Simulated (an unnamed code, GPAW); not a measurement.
# Accuracy in the optics of SiI2 (model structure)

Settings are changed, step by step, from a base run on SiI2 (model structure). The cell was made here by substitution or stacking, whether or not such a phase is known. The cell is first relaxed with the unnamed code.

Main program and level: GPAW 26.7.0; DFT, revPBE, plane-wave PAW (GPAW data sets), scalar-relativistic, RPA, optical limit.

**1. Set-up**

The cell holds 3 atoms: 2 I and 1 Si. Cell: a = 4.046 Å, b = 4.046 Å, c = 30.452 Å, α = 90.0°, β = 90.0°, γ = 120.0°. All Ge replaced by Si in a single layer of GeI2. Vacuum lies along c. The height across the vacuum is the one that the program set for its solve, not the one typed.

As a file:

```cif
data_structure
_symmetry_space_group_name_H-M 'P 1'
_symmetry_Int_Tables_number 1
_cell_length_a 4.0459
_cell_length_b 4.0459
_cell_length_c 30.4518
_cell_angle_alpha 90.000
_cell_angle_beta 90.000
_cell_angle_gamma 120.000
_cell_volume 431.70
loop_
_atom_site_label
_atom_site_type_symbol
_atom_site_fract_x
_atom_site_fract_y
_atom_site_fract_z
_atom_site_occupancy
I1 I 0.00000 0.00000 0.37306 1
I2 I 0.66667 0.33333 0.26384 1
Si3 Si 0.33333 0.66667 0.31845 1
```

**2. Relaxation**

Spectra hang on bond lengths, so the cell is first brought to its minimum.

This step: DFT, revPBE, plane-wave PAW, default files, scalar-relativistic, relaxation (unnamed code).

input.yaml reads:

```yaml
crystal:
  lattice:
    - [4.0459472387, 0.0, 0.0]
    - [-2.0229736194, 3.5038930911, 0.0]
    - [0.0, 0.0, 19.395]
  atoms:
    - { symbol: I, position: [0.0, 0.0, 0.58574132] }
    - { symbol: I, position: [0.6666666667, 0.3333333333, 0.41425868] }
    - { symbol: Si, position: [0.3333333333, 0.6666666667, 0.5] }
  periodic: [true, true, false]
kpoints:
  mp_grid: { grid: [6, 6, 1] }
scf:
  occupations: { method: fermi_dirac, width: 0.05 }
hamiltonian:
  xc: revpbe
output:
  forces: true
  stress: true
  write_density: true
  write_potential: true
  elf: true
  volumetric_format: npy
relax:
  f_tol: 0.02
  max_steps: 50
  cell: {}
```

The run is started by

```sh
> dft run input.yaml --threads 1 --pin off --max-ram 4096MiB --backend cpu --events-out ev --progress --plain --runs-dir out
```

Numbers of over 12 decimals in the logs are rounded to 6 here.

What it wrote:

```text
[...]
F+E_penalty+E_count = -15677.06734020 eV   max|allowed force component| = 2.142e-3 eV/Å   (the final SCF, on the basis selected at the relaxed cell)
  cell:  # Å, volume = 480.1589 Å³
    - [4.266980, 3.0444491157511456e-11, 0]
    - [-2.133490, 3.695313, 0]
    - [0, 0, 30.4518116056]
  atoms:
    - { symbol: I, position: [3.8352005849215986e-19, 1.9176002924844789e-19, 0.374256] }
    - { symbol: I, position: [0.666667, 0.333333, 0.262652] }
    - { symbol: Si, position: [0.333333, 0.666667, 0.318454] }
[key lines of the parts left out:]
SCF converged after 9 iterations
Free energy (F): -15677.067340 eV
Fermi energy:    -4.601317 eV
P = ½ c Tr σ = 0.0059 N/m
```

It took 24 s on 1 thread of Arm Neoverse V2, shared host; peak memory 0.58 GiB.

With the open boundary the program solves in a cell lengthened to 30.5 Å along the normal; volumes below are of that cell.

Step by step:

```
step  energy less that of the first step (eV)  largest force component (eV/Å)  volume (Å³)
   1                                   0.0000                          0.5805       431.70
   2                                  -0.1212                          0.2132       450.84
   3                                  -0.1574                          0.0585       466.46
   4                                  -0.1647                          0.0055       478.38
   5                                  -0.1649                          0.0020       480.16
  6*                                  -0.1658                          0.0021       480.16
```

Relaxation steps marked * repeat the geometry before them on a plane-wave basis chosen anew for their cell, so energy and pressure can jump there.

Forces are held to the 12 operations that the run works with; a distortion that breaks them can't arise in this run.

```
cell as run  before  after  change
      a (Å)   4.046  4.267  +5.5 %
      b (Å)   4.046  4.267  +5.5 %
```

The atoms that moved most (Å, along periodic axes as changes of fractional coordinates times the final cell, across vacuum about the mean position):

```
atom     dx     dy      dz  length
  I1  0.000  0.000   0.036   0.036
  I2  0.000  0.000  -0.036   0.036
```

The relaxed structure:

```xyz
3
Lattice="4.2670 0.0000 0.0000 -2.1335 3.6953 0.0000 0.0000 0.0000 30.4518" Properties=species:S:1:pos:R:3
I     0.0000    0.0000   11.3968
I     2.1335    1.2318    7.9982
Si    0.0000    2.4635    9.6975
```

The relaxation ends with a largest force component of 0.0021 eV/Å.

**3. Ground state**

The self-consistent density comes first; it also tells whether there is a gap, which decides the occupations and the need for a Drude term.

This step: DFT, revPBE, plane-wave PAW (GPAW data sets), scalar-relativistic, ground state (GPAW 26.7.0).

The cell differs from the one that the last finished run ended in (c 30.452 → 19.395 Å).

gs.py reads:

```python
from ase import Atoms
from ase.dft.bandgap import bandgap
from gpaw import GPAW, PW, FermiDirac

atoms = Atoms(['I', 'I', 'Si'],
              cell=[[4.266980166050, 0.000000000029, 0.000000000000],
                    [-2.133490083050, 3.695313221229, 0.000000000000],
                    [0.000000000000, 0.000000000000, 19.395000000000]],
              scaled_positions=[[0.000000000000, 0.000000000000, 0.587613554200],
                                [0.666666666667, 0.333333333333, 0.412386445800],
                                [0.333333333333, 0.666666666667, 0.500000000000]],
              pbc=[True, True, False])
atoms.calc = GPAW(mode=PW(400), xc='revPBE', kpts={'size': (6, 6, 1), 'gamma': True},
                  occupations=FermiDirac(0.05), maxiter=150, txt='gs.txt')
print('energy (eV)', atoms.get_potential_energy())
print('Fermi level (eV)', atoms.calc.get_fermi_level())
print('valence electrons', atoms.calc.get_number_of_electrons())
print('gap (eV)', bandgap(atoms.calc, output=None)[0])
print('direct gap (eV)', bandgap(atoms.calc, direct=True, output=None)[0])
atoms.calc.write('gs.gpw')
```

The run is started by

```sh
> OMP_NUM_THREADS=1 python gs.py
```

What it wrote:

```text
__  _  _
 | _ |_)|_||  |
 |__||  | ||/\| - 26.7.0

Versions:
  Python: 3.12.14
  ASE:    3.29.0
  Numpy:  2.5.5
  Scipy:  1.18.1
  Libxc:  7.0.0

Input parameters:
  mode=PW(ecut=400.0),
  kpts=MonkhorstPack(size=(6, 6, 1), gamma=True),
  maxiter=150,
  occupations=Occupations(name='fermi-dirac', width=0.05, fixmagmom=False),
  xc=XC(name='revPBE')

Diagonalizing LCAO Hamiltonian
Converting LCAO to pw mode

       I
[...]
|         10 |        -0.153 |     0.000 |
|         11 |        -0.153 |     0.000 |

Gap: 1.754 eV
Transition (v -> c):
  (s=0, k=1, n=8, [0.17, 0.00, 0.00]) -> (s=0, k=0, n=9, [0.00, 0.00, 0.00])
Direct/indirect transitions are different
Direct gap: 2.191 eV
Transition at: (s=0, k=1, n=8, [0.17, 0.00, 0.00])
vacuum-level: 3.027  # V

--- standard output ---
energy (eV) -7.870686
Fermi level (eV) -1.579421
valence electrons 18.0
gap (eV) 1.753546
direct gap (eV) 2.191315
[key lines of the parts left out:]
Converged in 10 steps
Free energy:      -7.870686
dipole moment: (-9.866238, -18.414729, 0.000158)  # |e|*Ang
```

This step gave:

```
energy                 : -7.871 eV
Fermi energy           : -1.579 eV
gap on the k-mesh      : 1.754 eV
direct gap on the mesh : 2.191 eV
electrons              : 18
```

There is a gap, 1.75 eV on this mesh (points off the mesh can give less), so no carriers' term is needed.

**4. Bands for the response**

The response needs many more empty bands than the density does.

This step: DFT, revPBE, plane-wave PAW (GPAW data sets), scalar-relativistic, bands at fixed density (GPAW 26.7.0).

nscf.py reads:

```python
from ase.dft.bandgap import bandgap
from gpaw import GPAW, FermiDirac

calc = GPAW('gs.gpw').fixed_density(kpts={'size': (18, 18, 1), 'gamma': True}, nbands=60, convergence={'bands': 54},
                                    occupations=FermiDirac(0.001), txt='nscf.txt')
print('gap (eV)', bandgap(calc, output=None)[0])
print('direct gap (eV)', bandgap(calc, direct=True, output=None)[0])
print('top band over the Fermi level (eV)', min(calc.get_eigenvalues(kpt=k)[53] for k in range(len(calc.get_ibz_k_points()))) - calc.get_fermi_level())
calc.write('full.gpw', mode='all')
```

The run is started by

```sh
> OMP_NUM_THREADS=1 python nscf.py
```

What it wrote:

```text
Diagonalizing LCAO Hamiltonian
Converting LCAO to pw mode
convergence criteria:
- Maximum integral of absolute [eigenst]ate change: 4e-08 eV^2 / valence electron
maximum number of iterations: 150

SCF iterations
|iter     |      energy | eigst |  dens |
|iter:   1||             | +3.68 |       |
|iter:   2||             | +2.29 |       |
|iter:   3||             | +1.26 |       |
[...]
|iter:  13||             | -6.68 |       |
|iter:  14||             | -7.15 |       |
|iter:  15||             | -7.64c|       |
SCF steps: 15
  __  _  _
 | _ |_)|_||  |
 |__||  | ||/\| - 26.7.0

Versions:
  Python: 3.12.14
  ASE:    3.29.0
  Numpy:  2.5.5
  Scipy:  1.18.1
  Libxc:  7.0.0

Input parameters:
  mode=PW(ecut=400.0),
  convergence={'bands': 54},
  gpts=array([20, 20, 90]),
  kpts=MonkhorstPack(size=(18, 18, 1), gamma=True),
  maxiter=150,
  nbands=60,
  occupations=Occupations(name='fermi-dirac', width=0.001, fixmagmom=False),
  parallel={},
  xc=XC(name='revPBE')

--- standard output ---
gap (eV) 1.713558
direct gap (eV) 2.184331
top band over the Fermi level (eV) 16.112560
```

This step gave:

| Item | Value |
| --- | --- |
| gap on the k-mesh | 1.714 eV |
| direct gap on the mesh | 2.184 eV |

**5. Dielectric function, RPA**

Local fields let the induced charge screen the field inside the cell, which as a rule lowers ε, most along directions where the density is uneven.

This step: DFT, revPBE, plane-wave PAW (GPAW data sets), scalar-relativistic, RPA, optical limit (GPAW 26.7.0).

df.py reads:

```python
from gpaw.response.df import DielectricFunction

df = DielectricFunction('full.gpw', frequencies={'type': 'nonlinear', 'domega0': 0.03, 'omega2': 8},
                        ecut=30,
                        eta=0.1,
                        nbands=54,
                        truncation='2D',
                        txt='df.txt')
for direction in ['x', 'z']:
    df.get_polarizability(xc='RPA', direction=direction, filename=f'df_{direction}.csv')
```

The run is started by

```sh
> OMP_NUM_THREADS=1 python df.py
```

What it wrote:

```text
Using integrator: PointIntegrator
NonLinearFrequencyDescriptor(from 0.000 to 31.899 eV, 402 points)
Nonperiodic BCs:  [False False  True]
Using integrator: PointIntegrator
NonLinearFrequencyDescriptor(from 0.000 to 31.899 eV, 402 points)
Nonperiodic BCs:  [False False  True]

Calculating chi0 body with:
    Ground state adapter containing:
    Number of spins: 1
    Number of kpoints: 324
    Number of irreducible kpoints: 37
    Number of completely occupied states: 9
    Number of partially occupied states: 9

    Linear response parametrization:
    q_c: [0.0, 0.0, 0.0]
[...]
Calculating chi0 optical extensions with:
    Ground state adapter containing:
    Number of spins: 1
    Number of kpoints: 324
    Number of irreducible kpoints: 37
    Number of completely occupied states: 9
    Number of partially occupied states: 9

    Linear response parametrization:
    Number of frequency points: 402
    Planewave cutoff: 30.0
    Number of bands: 54
    Number of planewaves: 95
    Broadening (eta): 0.1
Integrating chi0 head and wings.

Symmetries of q_c:
    Direct symmetries (Uq -> q): 6
    Indirect symmetries (TUq -> q): 6
In total 12 allowed symmetries.

37 groups of equivalent kpoints. 88.580247% reduction.

Integral kind: spectral function wings
```

Numbers from this step:

| Property | Result |
| --- | --- |
| static polarisability along x | 4.080 Å |
| strongest absorbance peak | 4.008 eV |
| peak absorbance | 16.97 % |

The absorbance of the free sheet, E ∥ x has structure finer than the step of the table below, so its rows give means over 0.5 eV, whole bins alone (the curve runs from 0 to 16.0 eV). Peaks (eV: height): 4.02: 16.9, 5.22: 12.6, 8.15: 8.45.

Values under the direct gap are tails of Lorentzian lines. Absorbance of the free sheet, E ∥ x against photon energy; means over each step:

photon energy (eV), absorbance of the free sheet, E ∥ x (%) and a bar:
```
      0.5        0.0 
      1.0        0.1 
      1.5        0.2 
      2.0        1.2 ##
      2.5        6.2 ############
      3.0       11.0 #####################
      3.5       15.0 #############################
      4.0       15.6 ##############################
      4.5       11.0 #####################
      5.0       10.9 #####################
      5.5        7.4 ##############
      6.0        3.3 ######
      6.5        2.7 #####
      7.0        3.2 ######
      7.5        6.1 ############
      8.0        7.7 ###############
      8.5        7.4 ##############
      9.0        5.9 ###########
      9.5        5.3 ##########
     10.0        5.9 ###########
     10.5        6.3 ############
     11.0        5.8 ###########
     11.5        5.1 ##########
     12.0        4.3 ########
     12.5        4.1 ########
     13.0        3.5 #######
     13.5        3.2 ######
     14.0        3.2 ######
     14.5        2.7 #####
     15.0        2.5 #####
     15.5        2.9 #####
```

**6. Scissors of 2 eV**

The gap is opened by hand; the transitions move up and the static response falls.

Changes to df.py since step 5:

```diff
@@ -7,4 +7,5 @@
                         truncation='2D',
+                        eshift=2,
                         txt='df.txt')
-for direction in ['x', 'z']:
+for direction in ['x']:
     df.get_polarizability(xc='RPA', direction=direction, filename=f'df_{direction}.csv')
```

The run is started by

```sh
> OMP_NUM_THREADS=1 python df.py
```

What it wrote:

```text
Using integrator: PointIntegrator
NonLinearFrequencyDescriptor(from 0.000 to 31.899 eV, 402 points)
Nonperiodic BCs:  [False False  True]
Using integrator: PointIntegrator
NonLinearFrequencyDescriptor(from 0.000 to 31.899 eV, 402 points)
Nonperiodic BCs:  [False False  True]

Calculating chi0 body with:
    Ground state adapter containing:
    Number of spins: 1
    Number of kpoints: 324
    Number of irreducible kpoints: 37
    Number of completely occupied states: 9
    Number of partially occupied states: 9

    Linear response parametrization:
    q_c: [0.0, 0.0, 0.0]
[...]
Calculating chi0 optical extensions with:
    Ground state adapter containing:
    Number of spins: 1
    Number of kpoints: 324
    Number of irreducible kpoints: 37
    Number of completely occupied states: 9
    Number of partially occupied states: 9

    Linear response parametrization:
    Number of frequency points: 402
    Planewave cutoff: 30.0
    Number of bands: 54
    Number of planewaves: 95
    Broadening (eta): 0.1
Integrating chi0 head and wings.

Symmetries of q_c:
    Direct symmetries (Uq -> q): 6
    Indirect symmetries (TUq -> q): 6
In total 12 allowed symmetries.

37 groups of equivalent kpoints. 88.580247% reduction.

Integral kind: spectral function wings
```

Read-outs, printed or worked out from the files:

| Item | Value |
| --- | --- |
| static polarisability along x | 2.744 Å |
| strongest absorbance peak | 6.001 eV |
| peak absorbance | 23.47 % |

The absorbance of the free sheet has structure finer than the step of the table below, so its rows give means over 0.5 eV, whole bins alone (the curve runs from 0 to 16.0 eV). Peaks (eV: height): base run 4.02: 16.9, 5.22: 12.6, 8.15: 8.45; scissors of 2 eV 6.02: 23.4, 7.21: 16.8, 10.17: 10.5.

The runs together. Table of absorbance of the free sheet by photon energy; means over each step:

```
photon energy (eV)  base run (%)  scissors of 2 eV (%)
               0.5        0.0121               0.00278
               1.0        0.0551                0.0110
               1.5         0.185                0.0270
               2.0          1.18                0.0552
               2.5          6.16                 0.106
               3.0          11.0                 0.207
               3.5          15.0                 0.467
               4.0          15.6                  2.31
               4.5          11.0                  10.5
               5.0          10.9                  17.1
               5.5          7.37                  21.8
               6.0          3.25                  21.8
               6.5          2.74                  15.3
               7.0          3.16                  14.8
               7.5          6.07                  9.93
               8.0          7.73                  4.36
               8.5          7.38                  3.61
               9.0          5.90                  4.07
               9.5          5.28                  7.64
              10.0          5.93                  9.60
              10.5          6.27                  9.12
              11.0          5.81                  7.28
              11.5          5.11                  6.45
              12.0          4.31                  7.18
              12.5          4.10                  7.55
              13.0          3.47                  7.03
              13.5          3.24                  6.14
              14.0          3.20                  5.17
              14.5          2.72                  4.88
              15.0          2.48                  4.12
              15.5          2.86                  3.83
```

The static polarisability goes from 4.08 to 2.74 Å and the strongest peak goes from 4.01 to 6.00 eV.

(Continued in part 2 of 2.)

[Machine, clock and banner lines and Python warnings are left out of the logs.]

[Logs are printed without paths, hosts, clocks, repeated set-up lines and the standing remarks that a program may print on its own settings, such as how far it seeks lower states.]

[Hosts, paths, dates, database ids (printed as entryN), source tags and the programs' standing remarks are cut or masked in the printed files.]
